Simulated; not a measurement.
# Sb_O (−1) in a 48-atom cell of ThGeO4 (I4_1/amd), part 2 of 3

One charge state (−1) of a substitutional impurity in ThGeO4 (I4_1/amd), run in a cell of 48 host atoms with 1 O taken out and 1 Sb put in.

Plane-wave PAW DFT, r2SCAN; relaxation and single points of a defect supercell at fixed charge in a uniform background.

So far. Step 2 (Relaxing the atoms, r2SCAN): Among the atoms that came to bonding distance: Sb30–Ge9 2.74 Å (from 3.89).

## Step 3: Single point on the relaxed structure

Level of this step: plane-wave PAW DFT, r2SCAN; single point of a charged defect supercell on the structure relaxed with r2SCAN.

The relaxed structure is kept and the sampling changed to a 2×2×2 shifted mesh. This run also reports how far each state near the gap is spread.

The sampling is now a 2×2×2 shifted mesh.

qm1.point/input.yaml reads:

```yaml
crystal:
  checkpoint: "../qm1.relax.run"
  host: checkpoint
total_charge: -1
basis:
  ecutwfc: 500
  xc_grid: 2
hamiltonian:
  xc: r2scan
kpoints:
  mp_grid: { grid: [2, 2, 2], shift: [0.5, 0.5, 0.5] }
scf:
  occupations: { method: fermi_dirac, width: 0.01 }
  max_iter: 60
output:
  forces: true
  eigenvalues: true
  charged_corrections:
    epsilon: [3.93, 3.93, 4.27]
    static_epsilon: [14.55, 14.55, 13.71]
    defect_position: [0.320642, 0.5024, 0.4976]
  eigenstates: { localisation: true }
  populations: true
  band_densities: [{ bands: [v1, v1] }, { bands: [c1, c1] }]
  write_density: true
  write_potential: true
  volumetric_format: npy
  elf: true
checkpoint:
  read: "../qm1.relax.run"
  write: "../qm1.point.run"
  compress: false
  write_wavefunctions: false
  write_every: 100000
```

Run with:

```bash
dft run input.yaml --threads 4 --pin off --max-ram 7536MiB --backend cpu --events-out ev --progress --plain --runs-dir out
```

Numbers of over 12 decimals in the logs are rounded to 6 here.

Output:

```text
[...]
crystal.checkpoint: the structure is that of <dir>, a `relax` run, at its step 18: its result, under r2scan at a charge of -1 e; 48 atoms read, 0 with a starting moment; crystal.structure_sha256 for this input is
Th: projections on atomic orbitals take those of the free atom [Xe 4f14 5d10] 5f0 6s2 6p6 6d2 7s2, of charge +0.00 (hamiltonian.pseudopotentials.projection_atoms); [...]
[...]
Crystal: 48 atoms, lattice volume = 690.808 Å³
Basis set: ecut = 500 eV, 17567 PW (Γ), exchange–correlation on 144×144×150 points (8 copies of the dense FFT grid, shifted against one another)
Bands: 253, of which v1, the nominal top of the filled ones, is band 205 counted from 1 (204 counted from 0)
Symmetry: 1 space group operations
[...]
k-points: 4 of 8 (time reversal used)
[...]
Stability of the state it starts from, as read at its close in the unpolarized treatment: not read negative (Ritz values of 1 − χ₀K, real part plus size of imaginary part, from 0.98 to 1.3, by its mixing steps under no symmetry)
[...]
SCF iter   7: F=-164549.413737 eV  HF=-164549.413737 eV  |F-HF|=2.91e-9  |Δ(HF+E_count)|=  6.69e-10  Δρ=1.85e-6  dr2=2.39e-8  dr2_τ=2.19e-9  ethr=2.44e-11  ⟨swp⟩=13.2  Hψ=7367  notcnv=0
SCF 1 converged in 7 iterations: F = -164549.413737 eV  dr2 = 2.39e-8
[...]
SCF converged after 7 iterations
Free energy (F): -164549.413737 eV
[...]
Internal energy: -164549.413737 eV  (E = F + TS)
E sigma→0 (E₀):  -164549.413737 eV
Fermi energy:    11.236820 eV
[...]
--- Forces (eV/Å), atoms counted from 1 ---
  atom   1  Th     0.05874866    -0.04593369     0.02604299
  atom   2  Th    -0.01465624     0.10015748    -0.10059471
  [... 2 atoms left out ...]
  atom   5  Th    -0.05217193    -0.04594371    -0.01894656
  [... 9 atoms left out ...]
  atom  15  Ge    -0.00994737     0.05805273     0.02853819
  [... 3 atoms left out ...]
  atom  19  O      0.01018441    -0.02516948    -0.04411099
  [... 2 atoms left out ...]
  atom  22  O      0.01826387    -0.02015855    -0.04092550
  [... 3 atoms left out ...]
  atom  26  O      0.00792383    -0.02117284     0.00612246
  [... 3 atoms left out ...]
  atom  30  Sb     0.06062452    -0.02715007     0.01377316
  [... 2 atoms left out ...]
  atom  33  O      0.00861962     0.02009220     0.01213035
  [... 7 atoms left out ...]
  atom  41  O      0.02213742     0.01071860     0.07308099
  [... 5 atoms left out ...]
  atom  47  O     -0.01409574    -0.03209979     0.02979005
  [... 1 atom left out ...]
  max |Σ_I F_I| component: 3.15e-4 eV/Å
[...]
F Makov-Payne    = n/a  (the rows are of the electrons' constant alone; dft place-levels tells what screens the charge)
[...]
--- Band table (eV) ---
[...]
[... further k-points left out ...]
--- Löwdin populations: 48 sites ---
  site symbol       q [e]
     0     Th     10.7703
     1     Th     10.7666
  [... 2 atoms left out ...]
     4     Th     10.8762
  [... 9 atoms left out ...]
    14     Ge     12.8357
  [... 3 atoms left out ...]
    18      O      6.6583
  [... 2 atoms left out ...]
    21      O      6.6902
  [... 3 atoms left out ...]
    25      O      6.6971
  [... 3 atoms left out ...]
    29     Sb     15.1750
  [... 2 atoms left out ...]
    32      O      6.6759
  [... 7 atoms left out ...]
    40      O      6.7066
  [... 5 atoms left out ...]
    46      O      6.6615
  [... 1 atom left out ...]
  spilling = 0.004078 (of n_electrons = 410.000000)
--- Band densities, each state counted as filled ---
  window                                       electrons  max residual (eV)  cut levels
  bands: [v1, v1]                               2.000000             1.1e-9           0
  bands: [c1, c1]                               2.000000             3.4e-4           0
```

Elapsed: 91 s, on 4 threads of Arm Neoverse V1, shared host; peak memory 4.3 GiB; 6 min of CPU time.

Under r2SCAN at a 2×2×2 shifted mesh the largest force component on this structure is 0.10 eV/Å, so it isn't at rest in these settings.

States next to the filling edge at the first k-point, on the run's own zero (eigenstates.tsv). The participation number counts the atoms that a state is spread over, of 48; bands count from 0.

```tsv
spin	band	energy (eV)	occupation	participation	largest share on	share
both	199	7.668	2.00	18.0	O37	0.13
both	200	7.726	2.00	11.6	O28	0.20
both	201	7.823	2.00	11.2	O37	0.25
both	202	8.921	2.00	8.2	Sb30	0.25
both	203	9.697	2.00	4.7	Sb30	0.40
both	204	9.911	2.00	4.4	Sb30	0.45
both	205	12.559	0.00	21.1	Ge9	0.14
both	206	12.976	0.00	20.7	Th5	0.11
both	207	13.068	0.00	22.0	Th5	0.12
both	208	13.323	0.00	17.5	Th5	0.12
both	209	13.412	0.00	14.3	Th5	0.16
```

Under r2SCAN at the first k-point of a 2×2×2 shifted mesh, the highest filled state is spread over 4 of 48 atoms, and the lowest empty one, 2.65 eV above it, is spread over 21 of 48 atoms.

Valence electrons by atom (Löwdin), nearest atoms first, with the excess over far atoms of the same element, which can also hold differences between inequivalent host sites (the log counts sites from 0):

```tsv
atom	distance from the centre (Å)	electrons	excess
Sb30	1.39	15.175	-
Ge15	2.17	12.836	0.405
Th2	2.57	10.767	0.072
Th5	2.61	10.876	0.181
O41	2.77	6.707	0.026
O19	2.78	6.658	-0.022
O47	3.06	6.661	-0.019
O22	3.07	6.690	0.010
```

Smooth density of the highest filled band in the ab plane at fractional z = 0.498, through the centre, with atoms of Th and Ge and O and Sb within 0.45 Å of it.

Ten steps, logarithmic in the rise over the least value, from '0' (0.00 Å⁻³) to '9' (0.12 Å⁻³), each cell a mean:
```
321000000000000000000000002
323332210001000000000000013
114665543210100000000000001
014677765431000000000001100
024688887642000000000001210
014689999763012000000000110
012578999975135422100000000
001357789986337844310000000
000124577887525855320000000
012222234676531322210000000
002333322245431100000000000
010233443212223300000011000
011012333320012210000000000
000001222221000000000000000
000000011111000000000000000
000000000000000000000000000
000000000000000000000000000
000000000000000000000000000
000000000000000000000000000
000000000000000000000000000
000001000000000000000000111
100001100000000000000001222
200001100000000000000000123
321000000000000000000000023
```
Columns run along a (9.8 Å), rows up along b (9.8 Å). Atoms in or near the plane, at fractional coordinates: Th at (0.00, 0.99), Ge at (0.53, 0.49), O at (0.44, 0.13), Sb at (0.25, 0.63), O at (0.57, 0.65), O at (0.91, 0.76).

Smooth density of the lowest empty band in the ab plane at fractional z = 0.498, through the centre, with atoms of Th and Ge and O and Sb within 0.45 Å of it.

Values in units of 1e-2 Å⁻³, 13 rows by 16 columns, each cell a mean:
```
1.4 1.1 0.2 0.0 0.0 0.0 0.1 0.1 0.0 0.0 0.0 0.0 0.0 0.0 0.1 0.8
0.3 1.0 0.9 0.3 0.2 0.2 0.1 0.3 0.1 0.0 0.0 0.0 0.0 0.0 0.0 0.2
0.0 0.2 0.5 0.4 0.3 0.2 0.1 0.1 0.1 0.0 0.0 0.0 0.0 0.0 0.1 0.1
0.1 0.2 0.2 0.1 0.2 0.2 0.1 0.0 0.0 0.1 0.0 0.0 0.0 0.0 0.1 0.1
0.2 0.7 0.2 0.2 1.2 0.3 0.1 0.0 0.1 0.3 0.2 0.0 0.0 0.0 0.1 0.1
0.1 0.6 0.1 0.2 0.4 0.3 0.2 0.3 0.2 0.1 0.1 0.0 0.0 0.1 0.1 0.0
0.0 0.1 0.1 0.5 0.7 0.6 0.5 0.8 0.3 0.4 0.3 0.1 0.0 0.1 0.1 0.0
0.0 0.0 0.1 0.5 0.9 1.0 0.8 0.8 0.8 0.6 0.3 0.1 0.1 0.1 0.1 0.1
0.1 0.0 0.0 0.1 0.5 0.8 0.7 0.5 0.3 0.2 0.1 0.1 0.1 0.1 0.1 0.1
0.0 0.0 0.0 0.0 0.1 0.1 0.1 0.1 0.1 0.1 0.0 0.0 0.0 0.0 0.0 0.0
0.0 0.0 0.0 0.0 0.0 0.0 0.2 0.7 0.1 0.0 0.0 0.0 0.0 0.0 0.0 0.0
0.3 0.0 0.0 0.0 0.0 0.0 0.0 0.2 0.1 0.0 0.0 0.0 0.0 0.0 0.1 0.4
1.4 0.4 0.1 0.0 0.0 0.0 0.0 0.0 0.0 0.1 0.1 0.0 0.0 0.0 0.3 1.4
```
Columns run along a (9.8 Å), rows up along b (9.8 Å). Atoms in or near the plane, at fractional coordinates: Th at (0.00, 0.99), Ge at (0.53, 0.49), O at (0.44, 0.13), Sb at (0.25, 0.63), O at (0.57, 0.65), O at (0.91, 0.76).

Electrostatic potential energy in the ab plane at fractional z = 0.498, through the centre, with atoms of Th and Ge and O and Sb within 0.45 Å of it. With pseudopotentials it is smooth inside the atoms' cores, unlike the true potential.

Ten even steps from '_' (-32 eV) to '@' (15 eV), each cell a mean:
```
______==##@@%%%%%%##++++**%%%%@@@@@@@@@@@@@@@@%%++____
______--##%%@@@@%%##++==++##%%@@@@@@@@@@@@@@@@@@%%++..
--::--++##%%@@@@%%%%**++++**%%%%@@@@@@@@@@@@@@@@@@%%**
%%######%%@@@@@@@@%%%%##**##%%%%@@@@@@@@@@@@@@@@##%%%%
@@%%%%%%%%%%@@@@@@@@%%%%%%%%%%@@@@@@@@@@@@@@@@##----##
@@@@@@%%%%##**##%%@@@@@@@@@@%%%%@@@@@@@@@@@@@@@@==::==
%%@@@@%%##======++%%@@@@@@@@**--**@@@@@@@@@@@@@@%%****
%%%%%%%%##==------++%%@@@@%%==____++@@@@@@@@@@@@@@@@%%
######%%%%++------==**%%%%%%**::__--%%@@@@@@@@@@@@%%%%
******##%%##++==--==**##**==++++==**@@@@@@@@@@@@@@%%##
##****##%%%%%%******####==::..::++%%@@@@@@@@%%##%%%%%%
%%######%%%%@@@@%%%%%%%%++..____::**%%@@@@@@##--++%%%%
%%%%%%%%%%%%@@@@@@@@@@@@##--..__..++%%@@@@@@%%++++##%%
%%@@@@@@@@@@@@@@@@@@@@@@%%##==----**%%@@@@@@@@%%######
%%@@@@@@@@@@@@@@@@@@@@@@@@@@%%####%%%%@@@@@@@@%%%%####
%%@@@@@@@@@@@@@@@@@@@@@@@@@@@@@@@@@@@@@@@@@@@@@@%%%%%%
@@@@@@@@@@@@@@@@@@@@@@@@@@@@@@@@@@@@@@@@@@@@@@@@@@@@@@
@@@@@@@@@@@@@@@@@@@@@@@@@@@@@@@@@@@@@@@@@@@@@@@@@@@@@@
@@@@@@@@@@@@@@@@@@@@@@####@@@@@@@@@@@@@@@@@@@@@@@@@@@@
@@@@@@@@@@@@@@@@@@@@@@==::++%%%%@@@@@@@@@@@@@@@@%%%%@@
##%%@@@@@@@@@@@@@@@@@@**::::**##%%@@@@@@@@@@@@%%##**##
--**%%@@@@@@@@@@@@@@@@@@##++**####%%@@@@@@@@%%##==::..
__..++%%@@##**%%%%%%%%%%%%%%%%####%%%%@@@@@@%%**::____
____..**%%%%****%%######%%%%%%%%%%%%%%@@@@@@@@##--____
```
Columns run along a (9.8 Å; values clipped at the 3rd and 97th percentile), rows up along b (9.8 Å). Atoms in or near the plane, at fractional coordinates: Th at (0.00, 0.99), Ge at (0.53, 0.49), O at (0.44, 0.13), Sb at (0.25, 0.63), O at (0.57, 0.65), O at (0.91, 0.76).

## Step 4: One more run at this charge

A result that moves with a numerical setting isn't converged in it, so settings are changed against the first run's last step.

qm1.try0/input.yaml reads:

```yaml
crystal:
  lattice:
    - [0.0, 7.25863161, 6.55568554]
    - [7.25863161, 0.0, 6.55568554]
    - [7.25863161, 7.25863161, 0.0]
  atoms:
    - { symbol: Th, position: [0.00295308, -0.00675949, 0.49855485] }
    - { symbol: Th, position: [0.24874715, 0.24424746, 0.76014741] }
[... 2 atom lines left out ...]
    - { symbol: Th, position: [0.1125494, 0.62735263, 0.35489241] }
[... 9 atom lines left out ...]
    - { symbol: Ge, position: [0.5329576, 0.49493966, 0.52005737] }
[... 3 atom lines left out ...]
    - { symbol: O, position: [0.52524536, 0.29592456, 0.67530094] }
[... 1 atom line left out ...]
    - { symbol: O, position: [0.13248402, 0.40852173, 0.92195388] }
    - { symbol: O, position: [0.37778674, 0.68596793, 0.1289776] }
[... 2 atom lines left out ...]
    - { symbol: O, position: [0.16194238, 0.91737739, 0.25882785] }
    - { symbol: O, position: [0.43763832, 0.13253795, 0.55205469] }
[... 3 atom lines left out ...]
    - { symbol: Sb, position: [0.24998008, 0.63084995, 0.55274058] }
[... 2 atom lines left out ...]
    - { symbol: O, position: [0.25684218, 0.41963452, 0.24888077] }
[... 7 atom lines left out ...]
    - { symbol: O, position: [0.06186317, 0.36512429, 0.6232766] }
[... 5 atom lines left out ...]
    - { symbol: O, position: [0.69037631, 0.49387248, 0.32675275] }
    - { symbol: O, position: [0.90763072, 0.75537247, 0.5520498] }
  host:
    repeats: [1, 1, 1]
    atoms:
      - { symbol: Th, position: [0.0, 0.0, 0.5] }
      - { symbol: Th, position: [0.25, 0.25, 0.75] }
      # ... 46 more atoms of the perfect host
total_charge: -1
basis:
  ecutwfc: "58.8 Ry"
  xc_grid: 2
hamiltonian:
  xc: r2scan
kpoints:
  mp_grid: { grid: [1, 1, 1] }
scf:
  occupations: { method: fixed }
  convergence: { dr2_threshold: 0.0001 }
  max_iter: 60
output:
  forces: true
  eigenvalues: true
  charged_corrections:
    epsilon: [3.93, 3.93, 4.27]
    static_epsilon: [14.55, 14.55, 13.71]
    defect_position: [0.320642, 0.5024, 0.4976]
```

Output:

```text
[...]
Warning: scf.convergence.dr2_threshold = 1e-4 eV is looser than this run's default, which is 1e-7 eV or tighter. The error in the forces grows as the threshold's square root, so leave the key out unless less accurate forces are enough
[...]
Crystal: 48 atoms, lattice volume = 690.808 Å³
Basis set: ecut = 800.014756 eV, 35563 PW (Γ), exchange–correlation on 192×192×192 points (8 copies of the dense FFT grid, shifted against one another)
Bands: 253, of which v1, the nominal top of the filled ones, is band 205 counted from 1 (204 counted from 0)
Symmetry: 1 space group operations
[...]
k-points: 1
[...]
SCF iter   1: F=—  HF=-164548.466475 eV  |F-HF|=—  |Δ(HF+E_count)|=         —  Δρ=1.07e-2  dr2=1.15e0  dr2_τ=2.35e0  ethr=1.77e-3  ⟨swp⟩=6.0  Hψ=877  notcnv=0  defer=45
[...]
SCF iter   3: F=—  HF=-164549.438006 eV  |F-HF|=—  |Δ(HF+E_count)|=   4.01e-2  Δρ=2.05e-3  dr2=3.22e-2  dr2_τ=4.35e-3  ethr=5.88e-5  ⟨swp⟩=4.0  Hψ=337  notcnv=0  defer=31
automatic band count: iteration 3 solves 238 bands in place of 253: the levels show a gap, and the empty bands left out lie too high to hold charge; the band table lists the bands solved (type scf.n_extra_bands for more)
SCF iter   4: F=—  HF=-164549.435044 eV  |F-HF|=—  |Δ(HF+E_count)|=   2.96e-3  Δρ=8.63e-4  dr2=4.29e-3  dr2_τ=6.24e-4  ethr=7.86e-6  ⟨swp⟩=4.0  Hψ=377  notcnv=0  defer=31
[...]
SCF iter   7: F=-164549.435261 eV  HF=-164549.435266 eV  |F-HF|=4.63e-6  |Δ(HF+E_count)|=   1.13e-5  Δρ=4.27e-5  dr2=1.14e-5  dr2_τ=1.51e-6  ethr=1.84e-8  ⟨swp⟩=14.0  Hψ=1154  notcnv=0
SCF 1 converged in 7 iterations: F = -164549.435261 eV  dr2 = 1.14e-5
[...]
SCF converged after 7 iterations
Free energy (F): -164549.435261 eV
[...]
Internal energy: -164549.435261 eV  (E = F + TS)
E sigma→0 (E₀):  -164549.435261 eV
Fermi energy:    9.938544 eV
[...]
--- Forces (eV/Å), atoms counted from 1 ---
  atom   1  Th    -0.00320415     0.00862904    -0.00190058
  atom   2  Th     0.00541711     0.00301410     0.00062956
  [... 2 atoms left out ...]
  atom   5  Th    -0.00148241    -0.00335643     0.00266680
  [... 9 atoms left out ...]
  atom  15  Ge    -0.00971244     0.01725564     0.01318019
  [... 3 atoms left out ...]
  atom  19  O      0.00122504    -0.00881389     0.00626729
  [... 2 atoms left out ...]
  atom  22  O      0.00506220    -0.00091518     0.00283574
  [... 3 atoms left out ...]
  atom  26  O     -0.00563458    -0.00055444     0.00577560
  [... 3 atoms left out ...]
  atom  30  Sb     0.00579634    -0.00021730    -0.00490532
  [... 2 atoms left out ...]
  atom  33  O     -0.00504226    -0.00065608    -0.00384171
  [... 7 atoms left out ...]
  atom  41  O     -0.00101640    -0.01065968    -0.00476480
  [... 5 atoms left out ...]
  atom  47  O      0.00527925     0.00168791    -0.00128313
  [... 1 atom left out ...]
  max |Σ_I F_I| component: 1.23e-3 eV/Å
[...]
--- Band table (eV) ---
[...]
```

The job ended after 23 s (4 threads; peak memory 2.2 GiB; 87 s of CPU time).

The run converged with other settings, drawn as a test and not checked for convergence; the results below rest on the first set.

What was changed: scf.convergence.dr2_threshold = 0.0001 and basis.ecutwfc = "58.8 Ry" (was 500).

Its energy stands 0.184 eV below that of the sound run.

(Part 2 of 3 ends here.)

[Logs are printed without paths, hosts, clocks, repeated set-up lines and the standing remarks that a program may print on its own settings, such as how far it seeks lower states.]

[Hosts, paths, dates, database ids (printed as entryN), source tags and the programs' standing remarks are cut or masked in the printed files.]

[A defect's name tells the site on which it was built; relaxed atoms can leave that site.]

[For some hosts the program warned that the k-mesh of the response run may be too coarse for force constants and the static dielectric constant; such warnings are not shown here.]
